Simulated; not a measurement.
# Do the potentials matter for GW? AlAs (F-43m) at Γ

Wanted: the error that frozen cores and pseudisation leave in GW for AlAs (F-43m).

Method: G0W0 on PBE, plane waves, several kinds of atomic data.

Report form: the programs' logs are mostly left out.

## Step 1: Set-up

It takes space group F-43m (No. 216, cubic). The conventional cell has a = 5.661 Å, b = 5.661 Å, c = 5.661 Å, α = 90.00°, β = 90.00°, γ = 90.00°. Nearest to Al lie 4 As at 2.45 Å. As has 4 Al at 2.45 Å nearest. Farther neighbours are not listed.

The cell and positions come from the Crystallography Open Database and are kept as given unless a step says otherwise.

## Step 2: PAW set soft_1 data

Now the one-shot GW correction: screening in the RPA, then the self-energy of the levels asked for. This step takes PAW set soft_1 files.

This step: G0W0 on PBE, plane waves, PAW; PAW set soft_1.

Contents of input.yaml:

```yaml
crystal:
  lattice:
    - [0.0, 2.8304, 2.8304]
    - [2.8304, 0.0, 2.8304]
    - [2.8304, 2.8304, 0.0]
  atoms:
    - { symbol: Al, position: [0.0, 0.0, 0.0] }
    - { symbol: As, position: [0.25, 0.25, 0.25] }
kpoints:
  mp_grid: { grid: [4, 4, 4] }
hamiltonian:
  xc: pbe
  pseudopotentials: { kind: paw, paw: { folder: soft_1 } }
scf:
  occupations: { method: fixed }
gw:
  n_empty_bands: 189
  ecut_chi: 150.0
  qp_bands: [v6, c3]
  qp_kpoints: [[0, 0, 0]]
  screening: { model: contour_deformation }
```

On the command line:

```bash
dft run input.yaml --threads 3 --pin off --max-ram 92160MiB --backend cuda --events-out ev --progress --plain --runs-dir out --devices 1 --max-vram 13GiB
```

Elapsed: 6 s, on 1 × NVIDIA H100 80GB HBM3 (shared by 6 runs) with 3 threads of AMD EPYC 7R13 (Zen 3), shared host; peak memory 1.1 GiB; 6.2 s of CPU time.

Numbers from this step:

- bands summed: 198
- RPA ε∞ on this mesh (eigenvalues): 14.34, 14.34, 14.34
- plane waves in the screening matrix: 169
- q-points in the mesh: 64
- least direct G0W0 gap on the computed points: 3.042 eV

## Step 3: Hard PAW data

This step: G0W0 on PBE, plane waves, PAW.

input.yaml, as its differences from that of step 2:

```diff
@@ -12,3 +12,3 @@
   xc: pbe
-  pseudopotentials: { kind: paw, paw: { folder: soft_1 } }
+  pseudopotentials: { kind: paw, source: dft }
 scf:
```

It took 11 s on 1 × NVIDIA H100 80GB HBM3 (shared by 6 runs) with 3 threads; peak memory 1.1 GiB.

This step gave:

| Item | Value |
| --- | --- |
| bands summed | 202 |
| RPA ε∞ on this mesh (eigenvalues) | 14.41, 14.41, 14.41 |
| plane waves in the screening matrix | 169 |
| q-points in the mesh | 64 |
| least direct G0W0 gap on the computed points | 2.999 eV |

## Step 4: Norm-conserving data

This step: G0W0 on PBE, plane waves, norm-conserving pseudopotentials.

input.yaml, as its differences from that of step 3:

```diff
@@ -12,3 +12,3 @@
   xc: pbe
-  pseudopotentials: { kind: paw, source: dft }
+  pseudopotentials: { kind: nc }
 scf:
```

Elapsed: 12 s, on 1 × NVIDIA H100 80GB HBM3 (shared by 6 runs) with 3 threads; peak memory 1.1 GiB; 11 s of CPU time.

Numbers from this step:

```yaml
bands_summed: 198
rpa_eps_infinity_on_this_mesh_eigenvalues: 14.42, 14.42, 14.42
plane_waves_in_the_screening_matrix: 169
least_direct_g0w0_gap_on_the_computed_points: 3.043 eV
```

## Step 5: All-electron data

This step: G0W0 on PBE, plane waves, all-electron datasets made for the crystal.

input.yaml, as its differences from that of step 4:

```diff
@@ -12,3 +12,3 @@
   xc: pbe
-  pseudopotentials: { kind: nc }
+  pseudopotentials: { kind: all_electron }
 scf:
```

It took 22 s on 1 × NVIDIA H100 80GB HBM3 (shared by 6 runs) with 3 threads; peak memory 1.9 GiB; 30 s of CPU time.

Numbers from this step:

| Quantity | Value |
| --- | --- |
| bands summed | 212 |
| RPA ε∞ on this mesh (eigenvalues) | 14.41, 14.41, 14.41 |
| plane waves in the screening matrix | 169 |
| least direct G0W0 gap on the computed points | 2.976 eV |

## Step 6: The levels at Γ

PBE levels at Γ, in eV from the top filled level at Γ, which need not be the valence top:

| band | PAW set soft_1 | hard PAW | norm-conserving | all-electron |
| --- | --- | --- | --- | --- |
| v6 | -34.318 | -34.322 | -34.403 | -34.323 |
| v5 | -34.318 | -34.322 | -34.403 | -34.323 |
| v4 | -11.862 | -11.869 | -11.869 | -11.867 |
| v3 | 0.000 | 0.000 | 0.000 | 0.000 |
| v2 | 0.000 | 0.000 | 0.000 | 0.000 |
| v1 | 0.000 | 0.000 | 0.000 | 0.000 |
| c1 | 2.050 | 2.046 | 2.037 | 2.047 |
| c2 | 4.276 | 4.271 | 4.271 | 4.271 |
| c3 | 4.276 | 4.271 | 4.271 | 4.271 |

G0W0 levels at Γ, in eV from the top filled level at Γ, which need not be the valence top:

| band | PAW set soft_1 | hard PAW | norm-conserving | all-electron |
| --- | --- | --- | --- | --- |
| v6 | -37.402 | -37.412 | -37.547 | -37.151 |
| v5 | -37.402 | -37.412 | -37.547 | -37.151 |
| v4 | -11.804 | -11.822 | -11.800 | -11.846 |
| v3 | 0.000 | 0.000 | 0.000 | 0.000 |
| v2 | 0.000 | 0.000 | 0.000 | 0.000 |
| v1 | 0.000 | 0.000 | 0.000 | 0.000 |
| c1 | 3.042 | 2.999 | 3.043 | 2.976 |
| c2 | 5.146 | 5.124 | 5.135 | 5.101 |
| c3 | 5.146 | 5.124 | 5.135 | 5.101 |

Times are wall times on 1 × NVIDIA H100 80GB HBM3 (shared by 6 runs) with 3 threads of AMD EPYC 7R13 (Zen 3), shared host, good to a factor of about two.

| data | cutoff (eV) | plane waves | electrons | time | host memory (GiB) |
| --- | --- | --- | --- | --- | --- |
| PAW set soft_1 | 420 | 893 | 18.0 | 6 s | 1.1 |
| hard PAW | 900 | 2733 | 26.0 | 11 s | 1.1 |
| norm-conserving | 1143 | 3943 | 18.0 | 12 s | 1.1 |
| all-electron | 2700 | 14331 | 46.0 | 22 s | 1.9 |

## Step 7: Results

```yaml
paw_set_soft_1: direct gap at Γ 3.04 eV (start 2.05 eV)
hard_paw: direct gap at Γ 3.00 eV (start 2.05 eV)
norm_conserving: direct gap at Γ 3.04 eV (start 2.04 eV)
all_electron: direct gap at Γ 2.98 eV (start 2.05 eV)
settings: 4×4×4 mesh, 189 empty bands, screening to 150 eV
```

What this shows: Against the all-electron run, the direct G0W0 gap at Γ differs by +0.07 eV (PAW set soft_1), +0.02 eV (hard PAW) and +0.07 eV (norm-conserving), and the starting gap by +0.003, −0.001 and −0.01 eV. The largest difference in any level is −0.40 eV, for v6 on norm-conserving data. All runs share mesh, empty bands and screening cutoff, which are modest; harder data converge more slowly in bands, so part of the differences is basis error. The many-body steps are scalar-relativistic: spin-orbit coupling is not in them.

[Paths, hosts, dates, memory and timing lines, banners, echoed tables and standing remarks are left out of the program output.]

[Logs are printed without paths, hosts, clocks, repeated set-up lines and the standing remarks that a program may print on its own settings, such as how far it seeks lower states.]

[Runs of the session that timed out or met a known fault of the program may be left out.]

[Cells called generated may have been cut or substituted from an entry of the Crystallography Open Database or the Materials Project.]

[Hosts, paths, dates, database ids (printed as entryN), source tags and the programs' standing remarks are cut or masked in the printed files.]
